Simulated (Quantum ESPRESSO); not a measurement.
# Angle-resolved view of monolayer GeS, strain -4 %, part 7 of 7

Wanted: the bands by layer, the work function or ionisation potential, and valence spectra of monolayer GeS, strain -4 %.

Quantum ESPRESSO 7.5; DFT, PBEsol, plane waves, ultrasoft GBRV pseudopotentials, scalar-relativistic.

So far, gap on the k-mesh (eV): step 3 (relaxing the atoms) 1.11; step 4 (self-consistent run) 1.01.

## 7. Bands by layer (continued)

A(k,E), top over k along the path and E. Zero: valence-band maximum.

Ten even steps from '_' (0.00 eV⁻¹) to '@' (1.06 eV⁻¹), each cell a mean:
```
++::::--..::::....::==--++**@@@@##----##########**----####**
..++==::......::::....::..::====++**++............==::..==..
==****::..____________::==++++**==..______________..--__::++
++--::++::__________..----::..______________________..--..--
++::::..::====----==--..______________________________::++**
..::..______......______________________________________..__
________________________..::..______________________________
________....::::::..__..::..--++==..________________________
..::::--==--::::--====--..::::..::==____________________....
**++**++::________..====--::______::==______________..==****
........::--::..::==--::::..________--++==========**##==....
__..........::::--::......::----______--++++++++++--..______
==--::::::::----..____..====::::--......______________..--==
::::::..____........::--..::++**####**==__________..==++==::
++==::::::::........::__..----::==::..----______..++--..==++
__::==--::::......::..::--..______::..__::--..--++....--::__
______--====++++++==--::__________..::____--++--....--..____
________..::----::..________________..--....::::----..______
__________--::::--..__________________::========::__________
________::________::..______________________________________
______....__________::______________________________________
____....______________::____________________________________
```
Columns: k along the path (Å⁻¹) from 0 to 3.32 (not evenly spaced); rows upwards: E (eV) from -7.20 to 3.37.

A(k,E), middle over k along the path and E. Zero: valence-band maximum.

Ten even steps from '0' (0.00 eV⁻¹) to '9' (0.79 eV⁻¹), each cell a mean:
```
311323311464557642356777732444
132321144223122346410011152031
445220000002433431000000015014
331520000012220000000000002512
323112222220000000000000000354
011000010000000000000000000010
000000000000121100000000000000
000001221000114640000000000000
111232212331123113000000000001
654310000023320001200000000256
110011111222211000233333344211
111000112111235400024444421001
753211111013773342110000000257
445211122357337899851000015754
984454322341144364144000154289
137653213423420004103313522841
001455555442000001400353137200
000012332100000000341123662000
000003333100000000036666310000
000010000210000000001100000000
000100000010000000000000000000
000100000001000000000000000000
```
Columns: k along the path (Å⁻¹) from 0 to 3.32 (not evenly spaced); rows upwards: E (eV) from -7.20 to 3.37.

Peaks of A(k,E) at the labelled points: for each region the eleven nearest the zero at most, each over 6 % of that point's highest, and the highest may be left out; weight and spread sum the levels within three half widths or 0.3 eV, so near peaks share levels. Peaks of the spectral function, the first 40 of 69 rows:

| point | weight on | E (eV) | A (1/eV) | weight near the peak | rms spread of levels (eV) |
| --- | --- | --- | --- | --- | --- |
| X | total | -3.56 | 4.394 | 2 | 0 |
| X | total | -2.76 | 4.421 | 2 | 0 |
| X | total | -1.2 | 4.311 | 2 | 0 |
| X | total | 1.38 | 4.489 | 2 | 0 |
| X | total | 2.02 | 4.514 | 2 | 0 |
| X | total | 3.32 | 4.335 | 2 | 0 |
| X | top | -3.56 | 0.886 | 0.402 | 0 |
| X | top | -2.76 | 0.902 | 0.407 | 0 |
| X | top | -1.2 | 1.095 | 0.509 | 0 |
| X | top | 1.38 | 1.109 | 0.497 | 0 |
| X | top | 2.02 | 1.001 | 0.439 | 0 |
| X | top | 3.32 | 1.231 | 0.57 | 0 |
| X | middle | -3.56 | 1.253 | 0.576 | 0 |
| X | middle | -2.76 | 0.995 | 0.447 | 0 |
| X | middle | -1.2 | 0.807 | 0.374 | 0 |
| X | middle | 1.38 | 0.498 | 0.217 | 0 |
| X | middle | 2.02 | 0.631 | 0.282 | 0 |
| X | middle | 3.32 | 0.642 | 0.296 | 0 |
| Γ | total | -5.32 | 2.31 | 1 | 0 |
| Γ | total | -4.56 | 3.516 | 2 | 0.076 |
| Γ | total | -3.36 | 2.305 | 1 | 0 |
| Γ | total | -2.54 | 2.352 | 1 | 0 |
| Γ | total | -1.9 | 2.308 | 1 | 0 |
| Γ | total | -0.44 | 2.198 | 1 | 0 |
| Γ | total | 1.12 | 2.197 | 1 | 0 |
| Γ | total | 2.78 | 2.262 | 1 | 0 |
| Γ | top | -5.32 | 0.611 | 0.267 | 0 |
| Γ | top | -4.6 | 0.841 | 0.457 | 0.073 |
| Γ | top | -3.36 | 0.358 | 0.149 | 0 |
| Γ | top | -2.54 | 0.563 | 0.244 | 0 |
| Γ | top | -1.9 | 0.463 | 0.197 | 0 |
| Γ | top | -0.44 | 0.702 | 0.323 | 0 |
| Γ | top | 1.12 | 0.717 | 0.33 | 0 |
| Γ | top | 2.78 | 0.378 | 0.162 | 0 |
| Γ | middle | -5.32 | 0.657 | 0.297 | 0 |
| Γ | middle | -4.5 | 0.64 | 0.33 | 0.067 |
| Γ | middle | -3.36 | 0.477 | 0.213 | 0 |
| Γ | middle | -2.54 | 0.201 | 0.079 | 0 |
| Γ | middle | -1.9 | 0.218 | 0.092 | 0 |
| Γ | middle | -0.44 | 0.406 | 0.186 | 0 |

States with weight above 0.08 nearest the zero at X of the zone, within the window kept, -7.3 to 3.5 eV (levels that the program groups as degenerate share a row):

```csv
E (eV),"weight, total","weight, top","weight, middle"
-3.57,2.00,0.40,0.58
-2.75,2.00,0.41,0.45
-1.21,2.00,0.51,0.37
1.37,2.00,0.50,0.22
2.02,2.00,0.44,0.28
3.32,2.00,0.57,0.30
```

States with weight above 0.08 nearest the zero at Γ of the zone, within the window kept, -7.3 to 3.5 eV (levels that the program groups as degenerate share a row):

```
E (eV)  weight, total  weight, top  weight, middle
 -5.33           1.00         0.27            0.30
 -4.64           1.00         0.29            0.09
 -4.49           1.00         0.16            0.24
 -3.36           1.00         0.15            0.21
 -2.54           1.00         0.24            0.08
 -1.90           1.00         0.20            0.09
 -0.44           1.00         0.32            0.19
  1.11           1.00         0.33            0.16
  2.77           1.00         0.16            0.26
```

States with weight above 0.08 nearest the zero at Y of the zone, within the window kept, -7.3 to 3.5 eV (levels that the program groups as degenerate share a row):

| E (eV) | weight, total | weight, top | weight, middle |
| --- | --- | --- | --- |
| -3.28 | 2.00 | 0.59 | 0.57 |
| -2.21 | 2.00 | 0.32 | 0.34 |
| -0.28 | 2.00 | 0.41 | 0.43 |
| 2.32 | 2.00 | 0.52 | 0.21 |
| 3.19 | 2.00 | 0.55 | 0.28 |
| 3.29 | 2.00 | 0.44 | 0.28 |

States with weight above 0.08 nearest the zero at S of the zone, within the window kept, -7.3 to 3.5 eV (levels that the program groups as degenerate share a row):

```
E (eV)  weight, total  weight, top  weight, middle
 -5.45           2.00         0.39            0.42
 -4.52           2.00         0.44            0.29
 -1.94           2.00         0.65            0.39
  3.24           2.00         0.58            0.44
```

## 8. Results

| Item | Value |
| --- | --- |
| ionisation potential | 4.34 eV |
| electron affinity (Kohn–Sham) | 3.54 eV |

In words: The valence top of monolayer GeS, strain -4 % lies 4.34 eV below the vacuum and the lowest empty level 3.54 eV. The gap on the path is indirect, from a point between Γ and Y to a point between X and Γ. At 21.2 eV the valence spectrum has its highest listed peaks within 10.8 eV at 0.8 eV (S 3p), 2.8 eV (S 3p), 4.1 eV (S 3p) and 8.4 eV (S 3p). At 1486.7 eV the valence spectrum has its highest listed peaks within 13 eV at 0.9 eV (mixed, Ge 4s leading), 2.8 eV (S 3p), 4.2 eV (mixed, S 3p leading), 6.4 eV (mixed, Ge 4s leading) and 8.4 eV (Ge 4s), and the deeper Ge 3d line at 24.4 eV is higher still (without the spin–orbit splitting that a measurement shows). The shell named is the one with most of the intensity, cross sections included, not always the one with most states there. In the main run, from 1486.7 eV towards hard X-rays the Ge 4s share grows by 34 points, as its cross section falls more slowly with photon energy than those of the shells it gains on. The strain counts from the parent's lattice, not from this functional's own. Where the k-mesh misses a band edge that the path finds, ionisation potential and affinity are moved to the path's edges (step: bands potential). Semilocal functionals put filled localised shells such as Ge 3d too near the top of the filled states. The affinity uses the Kohn–Sham gap, which is too small, so the true affinity is lower and the true ionisation potential usually higher.

Measured cost of this study's runs, whether or not they are used above (GeS, cutoff 544.2 eV), on shared hosts:

| program | run | level | atoms | k-mesh | hardware | wall time |
| --- | --- | --- | --- | --- | --- | --- |
| Quantum ESPRESSO's pw.x | SCF | PBEsol | 8 | 4×8×6 | 4 MPI ranks of Arm Neoverse V1 | 82 s |
| Quantum ESPRESSO's projwfc.x | projections | PBEsol | 8 | 4×8×6 | 4 MPI ranks of Arm Neoverse V1 | 3.4 s |
| Quantum ESPRESSO's pw.x | relaxation of atoms | PBEsol+D3(BJ) | 4 | 6×6×1 | 4 MPI ranks of Arm Neoverse V1 | 5 min |
| Quantum ESPRESSO's pw.x | SCF | PBEsol | 4 | 8×6×1 | 4 MPI ranks of Arm Neoverse V1 | 32 s |
| Quantum ESPRESSO's pp.x and average.x | post-processing | PBEsol | 4 | 8×6×1 | 1 thread of Arm Neoverse V1 | 2.2 s |
| Quantum ESPRESSO's projwfc.x | projections | PBEsol | 4 | 8×6×1 | 4 MPI ranks of Arm Neoverse V1 | 1.2 s |
| Quantum ESPRESSO's pw.x | bands at fixed density | PBEsol | 4 | – | 4 MPI ranks of Arm Neoverse V1 | 39 s |

Each time is that of one step. Some steps read the files of earlier runs, which need not all be listed here.

[Logs are printed without paths, hosts, clocks, repeated set-up lines and the standing remarks that a program may print on its own settings, such as how far it seeks lower states.]

[Hosts, paths, dates, database ids (printed as entryN), source tags and the programs' standing remarks are cut or masked in the printed files.]

[Maps of the electrostatic potential energy from the unnamed code leave out the sawtooth potential of an applied field or a dipole correction, so their vacuum need not be flat; work functions include it.]
